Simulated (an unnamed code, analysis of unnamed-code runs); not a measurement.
# The vacancy V_O (F centre) in Li2O (Fm-3m) at charge +1, part 2 of 2

How does the lattice of Li2O (Fm-3m) respond to V_O (F centre) at charge +1, and which states lie at the filling edge? The model is a cell of 192 host atoms with 1 O taken out.

unnamed code; plane-wave PAW DFT, PBE; relaxation and single points of a defect supercell at fixed charge in a uniform background.

So far: The starting structure; Relaxation, PBE.

### 3. Single point

Level of this step: plane-wave PAW DFT, PBE; single point of a charged defect supercell on the structure relaxed with PBE (unnamed code).

This run also reports how far each state near the gap is spread, and the spin density at the nuclei.

qp1_M1.point/input.yaml reads:

```yaml
crystal:
  checkpoint: "../qp1_M1.relax_smeared.run"
  host: checkpoint
total_charge: 1
basis:
  ecutwfc: 420
  xc_grid: 2
hamiltonian:
  xc: pbe
kpoints:
  mp_grid: { grid: [1, 1, 1] }
magnetization:
  spin_polarized: true
  initial_magnetization: 1
  spin_locking: { lock_magnetization: hard }
scf:
  occupations: { method: fermi_dirac, width: 0.01 }
  max_iter: 60
output:
  forces: true
  eigenvalues: true
  charged_corrections:
    epsilon: 2.92
    static_epsilon: 7.83
    defect_position: [0.5, 0.5, 0.5]
  eigenstates: { localisation: true }
  populations: true
  efg: {}
  band_densities: [{ bands: [v1, v1] }, { bands: [c1, c1] }]
  write_density: true
  write_potential: true
  volumetric_format: npy
  elf: true
checkpoint:
  read: "../qp1_M1.relax_smeared.run"
  write: "../qp1_M1.point.run"
  compress: false
  write_wavefunctions: false
  write_every: 100000
```

On the command line:

```console
$ dft run input.yaml --threads 4 --pin off --max-ram 18841MiB --backend cpu --events-out ev --progress --plain --runs-dir out
```

Numbers of over 12 decimals in the logs are rounded to 6 here.

Log:

```text
[...]
Warning: at least one further symmetry operation maps every atom of the structure, as the run holds it, onto an atom to within 2.44e-5 (fractional), and is not used: no operation is sought that the atoms, as the run holds them, miss by more than 2.00e-5, [...]
crystal.checkpoint: the structure is that of <dir>, a `relax` run, at its step 5: its result, under pbe at a charge of 1 e; 191 atoms read, 0 with a starting moment; crystal.structure_sha256 for this input is
[...]
Crystal: 191 atoms, lattice volume = 1583.660 Å³
Basis set: ecut = 420 eV, 30923 PW (Γ), exchange–correlation on 180×180×180 points (8 copies of the dense FFT grid, shifted against one another)
Bands: 572, of which v1, the nominal top of the filled ones, is band 381 counted from 1 (380 counted from 0)
Symmetry: 1 space group operations
[...]
k-points: 1
[...]
Starting moments: Σ|m| = 1 μB on 191 of 191 sites; this step starts from the density that it was given
[...]
SCF iter   1: F=—  HF=-62145.121437 eV  |F-HF|=—  |Δ(HF+E_count)|=         —  Δρ=1.10e-6 (↑1.09e-6 ↓1.10e-6)  dr2=5.35e-8  dr2_m=7.02e-11  M=1.000 μB ∫|m|=1.029 μB  β_m=0.30  ethr=2.22e-11  ⟨swp⟩=4.0  Hψ=2587  notcnv=0
[...]
SCF iter   2: F=-62145.121437 eV  HF=-62145.121437 eV  |F-HF|=1.37e-8  |Δ(HF+E_count)|=   4.61e-9  Δρ=6.24e-7 (↑6.17e-7 ↓6.24e-7)  dr2=1.67e-8  dr2_m=4.14e-11  M=1.000 μB ∫|m|=1.029 μB  ethr=7.03e-12  ⟨swp⟩=5.0  Hψ=3940  notcnv=0
SCF 1 converged in 2 iterations: F = -62145.121437 eV  dr2 = 1.67e-8
[...]
SCF converged after 2 iterations
Magnetization: 1.0000 μB (381.0000 up, 380.0000 down)
Absolute magnetization: 1.0296 μB (∫|ρ↑−ρ↓|, with the PAW one-centre terms)
[...]
Per-site moments (μB) at R_I (Å): [(8.048962329570154e-6, 0.827187), (2.0062878718441144e-6, 0.822241), (1.5807110592242758e-6, 0.822199), [... 188 left out ...]
Free energy (F): -62145.121437 eV
[...]
Internal energy: -62145.121437 eV  (E = F + TS)
E sigma→0 (E₀):  -62145.121437 eV
Fermi energy:    5.259091 (↑ 6.189404, ↓ 4.439912) eV
[...]
--- Forces (eV/Å), atoms counted from 1 ---
  atom   1  Li     0.00013490     0.00003142     0.00007242
  atom   2  Li    -0.00015616    -0.00009135     0.00005823
  [... 61 atoms left out ...]
  atom  64  Li     0.00031979     0.00021262     0.00004589
  [... 2 atoms left out ...]
  atom  67  Li    -0.00032882    -0.00025467     0.00049026
  [... 8 atoms left out ...]
  atom  76  Li    -0.00023792     0.00024911    -0.00024372
  [... 3 atoms left out ...]
  atom  80  Li    -0.00001300     0.00031470     0.00002280
  atom  81  O      0.00004151     0.00033700     0.00014100
  [... 30 atoms left out ...]
  atom 112  Li     0.00024826    -0.00034006    -0.00030467
  [... 3 atoms left out ...]
  atom 116  Li     0.00025402    -0.00016972     0.00043074
  [... 8 atoms left out ...]
  atom 125  Li     0.00036909     0.00034057    -0.00028535
  atom 126  O      0.00031774     0.00025514    -0.00004988
  [... 1 atom left out ...]
  atom 128  Li    -0.00044400    -0.00056058    -0.00048453
  [... 63 atoms left out ...]
  max |Σ_I F_I| component: 2.37e-5 eV/Å
--- PAW observables at the nuclei: V_zz in 10²¹ V/m², potentials from the cell's mean, atoms counted from 1 ---
  [... 126 lines on atoms farther from the defect left out ...]
  atom  64  Li V_zz =    +0.322500   η = 0.0005   by run symmetry: allowed
            electrostatic potential = -166.716523 V   contact ρ = 94.740171 e/Å³   contact ρ_s (e/Å³): all electrons +0.070350, valence +0.066611
  [... 4 lines on atoms farther from the defect left out ...]
  atom  67  Li V_zz =    +0.322558   η = 0.0003   by run symmetry: allowed
[...]
atom  76  Li V_zz =    +0.322512   η = 0.0005   by run symmetry: allowed
[...]
atom  80  Li V_zz =    +0.322452   η = 0.0005   by run symmetry: allowed
[...]
atom  81  O  V_zz =    +0.138057   η = 0.0397   by run symmetry: allowed
[...]
atom 112  Li V_zz =    +0.322501   η = 0.0001   by run symmetry: allowed
[...]
atom 116  Li V_zz =    +0.322518   η = 0.0003   by run symmetry: allowed
[...]
atom 125  Li V_zz =    +0.322541   η = 0.0001   by run symmetry: allowed
[...]
atom 126  O  V_zz =    +0.137794   η = 0.0423   by run symmetry: allowed
[...]
atom 128  Li V_zz =    +0.322611   η = 0.0003   by run symmetry: allowed
[...]
--- Charged-cell corrections in eV (Makov–Payne, q = +1.000 e, ε = 2.920 of the electrons, 7.830 with the ions) ---
[...]
E_corr1          = +0.610977  (monopole, q²α_M/2εL)
  F Makov-Payne    = n/a  (the rows are of the electrons' constant alone; dft place-levels tells what screens the charge)
[...]
--- Band table (eV) ---
[...]
--- Löwdin populations: 191 sites ---
  site symbol       q [e]    m [muB]
     0     Li      2.2768     0.0001
     1     Li      2.2762     0.0000
  [... 61 atoms left out ...]
    63     Li      2.3247     0.0740
  [... 2 atoms left out ...]
    66     Li      2.3247     0.0740
  [... 8 atoms left out ...]
    75     Li      2.3247     0.0740
  [... 3 atoms left out ...]
    79     Li      2.3248     0.0741
    80      O      7.2844     0.0137
  [... 30 atoms left out ...]
   111     Li      2.3247     0.0740
  [... 3 atoms left out ...]
   115     Li      2.3247     0.0740
  [... 8 atoms left out ...]
   124     Li      2.3247     0.0740
   125      O      7.2844     0.0137
  [... 1 atom left out ...]
   127     Li      2.3247     0.0740
  [... 63 atoms left out ...]
  spilling = 0.013419 (of n_electrons = 761.000000)
--- Band densities, each state counted as filled ---
  window                                       electrons  max residual (eV)  cut levels
  bands: [v1, v1]                    1.000000 + 1.000000             7.9e-5           0
  bands: [c1, c1]                    1.000000 + 1.000000             1.1e-5           2
```

Wall time 76 s (4 threads of Arm Neoverse V2, shared host); peak memory 4.3 GiB.

From eigenstates.tsv, first k-point; energies on the run's zero. The participation number counts the atoms that a state is spread over, of 191; bands count from 0.

| spin | band | energy (eV) | occupation | participation | largest share on | share |
| --- | --- | --- | --- | --- | --- | --- |
| down | 374 | 2.660 | 1.00 | 42.8 | O99 | 0.06 |
| down | 375 | 2.660 | 1.00 | 42.8 | O33 | 0.06 |
| down | 376 | 2.660 | 1.00 | 40.4 | O105 | 0.06 |
| down | 377 | 2.865 | 1.00 | 68.7 | O3 | 0.03 |
| down | 378 | 2.865 | 1.00 | 68.7 | O3 | 0.03 |
| down | 379 | 2.865 | 1.00 | 70.3 | O3 | 0.03 |
| down | 380 | 6.004 | 0.00 | 13.9 | Li64 | 0.09 |
| down | 381 | 7.889 | 0.00 | 172.8 | Li31 | 0.01 |
| down | 382 | 7.889 | 0.00 | 172.8 | Li28 | 0.01 |
| down | 383 | 7.895 | 0.00 | 169.3 | Li64 | 0.01 |
| down | 384 | 8.274 | 0.00 | 170.0 | O66 | 0.01 |
| up | 375 | 2.659 | 1.00 | 42.7 | O33 | 0.06 |
| up | 376 | 2.659 | 1.00 | 40.3 | O105 | 0.06 |
| up | 377 | 2.864 | 1.00 | 68.2 | O3 | 0.03 |
| up | 378 | 2.864 | 1.00 | 68.2 | O3 | 0.03 |
| up | 379 | 2.864 | 1.00 | 69.9 | O3 | 0.03 |
| up | 380 | 4.514 | 1.00 | 13.7 | Li64 | 0.09 |
| up | 381 | 7.875 | 0.00 | 173.0 | Li31 | 0.01 |
| up | 382 | 7.875 | 0.00 | 173.0 | Li19 | 0.01 |
| up | 383 | 7.878 | 0.00 | 170.5 | Li64 | 0.01 |
| up | 384 | 8.239 | 0.00 | 171.9 | Li17 | 0.01 |
| up | 385 | 8.259 | 0.00 | 20.9 | Li67 | 0.11 |

Under PBE at the zone centre alone, the highest filled state is spin up, spread over 14 of 191 atoms, and the lowest empty one, 1.49 eV above it, is spin down, spread over 14 of 191 atoms.

Valence electrons by atom (Löwdin), nearest atoms first, with the excess over far atoms of the same element, which can also hold differences between inequivalent host sites (the log counts sites from 0):

| atom | distance from the centre (Å) | electrons | excess |
| --- | --- | --- | --- |
| Li64 | 2.19 | 2.325 | 0.048 |
| Li80 | 2.19 | 2.325 | 0.048 |
| Li125 | 2.19 | 2.325 | 0.048 |
| Li76 | 2.19 | 2.325 | 0.048 |
| Li116 | 2.19 | 2.325 | 0.048 |
| Li112 | 2.19 | 2.325 | 0.048 |
| Li67 | 2.19 | 2.325 | 0.048 |
| Li128 | 2.19 | 2.325 | 0.048 |

The atoms' spheres hold 0.21 of the 1 μB, none over 0.02 μB.

Contact couplings A = (2/3) μ0 ge μB gN μN ρs / (2S h), for each element's most abundant magnetic isotope:

| atom | isotope | distance from the centre (Å) | contact spin density (e/Å³) | A (MHz) |
| --- | --- | --- | --- | --- |
| Li80 | 7Li | 2.19 | 0.0704 | 18.1 |
| Li64 | 7Li | 2.19 | 0.0704 | 18.1 |
| Li112 | 7Li | 2.19 | 0.0703 | 18.1 |
| Li116 | 7Li | 2.19 | 0.0703 | 18.1 |
| Li76 | 7Li | 2.19 | 0.0703 | 18.1 |
| Li125 | 7Li | 2.19 | 0.0703 | 18.1 |
| Li67 | 7Li | 2.19 | 0.0703 | 18.1 |
| Li128 | 7Li | 2.19 | 0.0703 | 18.1 |
| O117 | 17O | 3.26 | 0.0528 | -4.7 |
| O131 | 17O | 3.27 | 0.0528 | -4.7 |

Spin density in the ac plane at fractional y = 0.500, through the centre, with atoms of O within 0.45 Å of it.

Ten even steps from '0' (0.000 e/Å³) to '9' (0.069 e/Å³), each cell a mean:
```
0000000000000000000000000000000000000
0000000000000000000000000000000000000
0000000000000000000000000000000000000
0000000000000000000000000000000000000
0000000000000000001000000000000000000
0000000011000000002100000000000000000
0000000001310000003200000000000000000
0000000000000000000000000000000000000
0000000000000122221000000000000000000
0000000000000235565321000000000000000
0000000000000246788753100000000000000
0000000012200136899986310022110000000
0000000000110014689997531001000000000
0000000000000001356777531000000000000
0000000000000000013444321000000000000
0000000000000000000111110000000000000
0000000000000000001000000011000000000
0000000000000000003200000013000000000
0000000000000000001100000000110000000
0000000000000000000000000000000000000
0000000000000000000000000000000000000
0000000000000000000000000000000000000
0000000000000000000000000000000000000
0000000000000000000000000000000000000
```
Columns run along a (13.1 Å), rows up along c (13.1 Å). Atoms in or near the plane, at fractional coordinates: O at (0.00, 0.00), O at (0.00, 0.25), O at (0.00, 0.50), O at (0.00, 0.75), O at (0.25, 0.00), O at (0.25, 0.25), O at (0.25, 0.50), O at (0.25, 0.75), O at (0.50, 0.00), O at (0.50, 0.25), O at (0.50, 0.75), O at (0.75, 0.00), O at (0.75, 0.25), O at (0.75, 0.50) and more.

Valence density in the ac plane at fractional y = 0.500, through the centre, with atoms of O within 0.45 Å of it. It is the smooth field of the valence electrons, not physical close to the nuclei.

Ten even steps from '0' (0.1 e/Å³) to '9' (6.4 e/Å³), each cell a mean:
```
7520000026620000026731000014741000013
1100000000110000000110000000110000000
0000000000000000000000000000000000000
0000000000000000000000000000000000000
1000000122000000122100000122100000023
9410000279510000169620000149830000038
7520000027620000026731000015741000013
1100000000110000000110000000110000000
0000000000000000000000000000000000000
0000000000000000000000000000000000000
1000000122000000000000000122100000023
9410000279510000000000000149820000038
7520000026620000000000000015741000013
1100000000110000000000000000110000000
0000000000000000000000000000000000000
0000000000000000000000000000000000000
1000000132000000122100000123100000023
9410000279510000169620000149830000038
7520000027620000026731000015741000013
1100000000110000000110000000110000000
0000000000000000000000000000000000000
0000000000000000000000000000000000000
1000000122000000122100000122100000023
9410000279510000169620000149830000038
```
Columns run along a (13.1 Å), rows up along c (13.1 Å). Atoms in or near the plane, at fractional coordinates: O at (0.00, 0.00), O at (0.00, 0.25), O at (0.00, 0.50), O at (0.00, 0.75), O at (0.25, 0.00), O at (0.25, 0.25), O at (0.25, 0.50), O at (0.25, 0.75), O at (0.50, 0.00), O at (0.50, 0.25), O at (0.50, 0.75), O at (0.75, 0.00), O at (0.75, 0.25), O at (0.75, 0.50) and more.

ELF in the ac plane at fractional y = 0.500, through the centre, with atoms of O within 0.45 Å of it. It is the smooth field of the valence electrons, not physical close to the nuclei.

Ten even steps from '0' (0.02) to '9' (0.99), each cell a mean:
```
6786102676687201577687300477677500377
7775100046776200036776300025777400014
1221000001221000001121100000122100000
2000013443000003443100002444100002444
7520026887630016788730004788741003788
5773016864774015774675104775576202785
6786102676686201576687300477677500377
7775100147776300036777400025777400015
1111000001122200002221100000121100000
2000013443000014554200002444200002444
7510026887620016999840004787741003788
5773016864775116999996214774576202785
6786102676687302699998401477677500367
7775100046776200037888400025777400014
1221000001222000002222210000122100000
2000013443000013444200013443200002444
7510026887620016888740005788751003788
5773016864774015774675103774576202785
6786102676787201576687400477677500377
7775100047776200036777300025777400015
1111000001111000000111100000111100000
2000013443100003443100002444200002444
7510026887620015787730004787741003788
5773016864774015874675104774576202785
```
Columns run along a (13.1 Å), rows up along c (13.1 Å). Atoms in or near the plane, at fractional coordinates: O at (0.00, 0.00), O at (0.00, 0.25), O at (0.00, 0.50), O at (0.00, 0.75), O at (0.25, 0.00), O at (0.25, 0.25), O at (0.25, 0.50), O at (0.25, 0.75), O at (0.50, 0.00), O at (0.50, 0.25), O at (0.50, 0.75), O at (0.75, 0.00), O at (0.75, 0.25), O at (0.75, 0.50) and more.

From the caveats of place-levels on the PBE run of this state at the zone centre alone, each cut to its opening words:

- charge +1 (1 μB): its only k-point is the zone centre, where a defect's energies can be off by tenths of an eV or more
- charge +1 (1 μB): flagged: stability check not made

### 4. What came out

* charge: +1
* total moment: 1.00 μB, locked in the input
* energy gained in the first finished relaxation of this state as set up: 2.90 eV, from the randomly displaced start
* largest displacement from the ideal sites: 0.19 Å
* atoms nearest to the centre: Li 2.19, Li 2.19, Li 2.19, Li 2.19, Li 2.19, Li 2.19, Li 2.19, Li 2.19 Å
* highest filled state at the first k-point: spin up, spread over 14 of 191 atoms
* lowest empty state at the first k-point: 1.49 eV above it, spin down, spread over 14 of 191 atoms
* largest contact hyperfine coupling: 18.1 MHz (7Li, Li80)

At charge +1 the cell relaxes by 2.90 eV from its start (a figure that depends in part on that start) in its first finished relaxation; after the last one (PBE) atoms stand up to 0.19 Å from the ideal sites; at the first k-point the highest filled state is spread over 14 of 191 atoms and the lowest empty one lies 1.49 eV above it. place-levels (PBE) holds charge +1 at 1 μB. The energy fell by 2.897 eV from the randomly displaced start; against the sites as typed, Li128 ends farthest off, by 0.19 Å. Against a neutral run at the same places, place-levels reads the difference in charge as narrow (1.07 Å where it is widest against the cell, wide from 1.85 Å); the carrier so read can be that of either run. Keep in mind: sampling at the zone centre alone can move energies of charged and open-shell states by tenths of an eV or more in cells of this size; PBE makes the gap too small and tends to spread out bound carriers.

[Logs are printed without paths, hosts, clocks, repeated set-up lines and the standing remarks that a program may print on its own settings, such as how far it seeks lower states.]

[Hosts, paths, dates, database ids (printed as entryN), source tags and the programs' standing remarks are cut or masked in the printed files.]

[A defect's name tells the site on which it was built; relaxed atoms can leave that site.]

[For some hosts the program warned that the k-mesh of the response run may be too coarse for force constants and the static dielectric constant; such warnings are not shown here.]
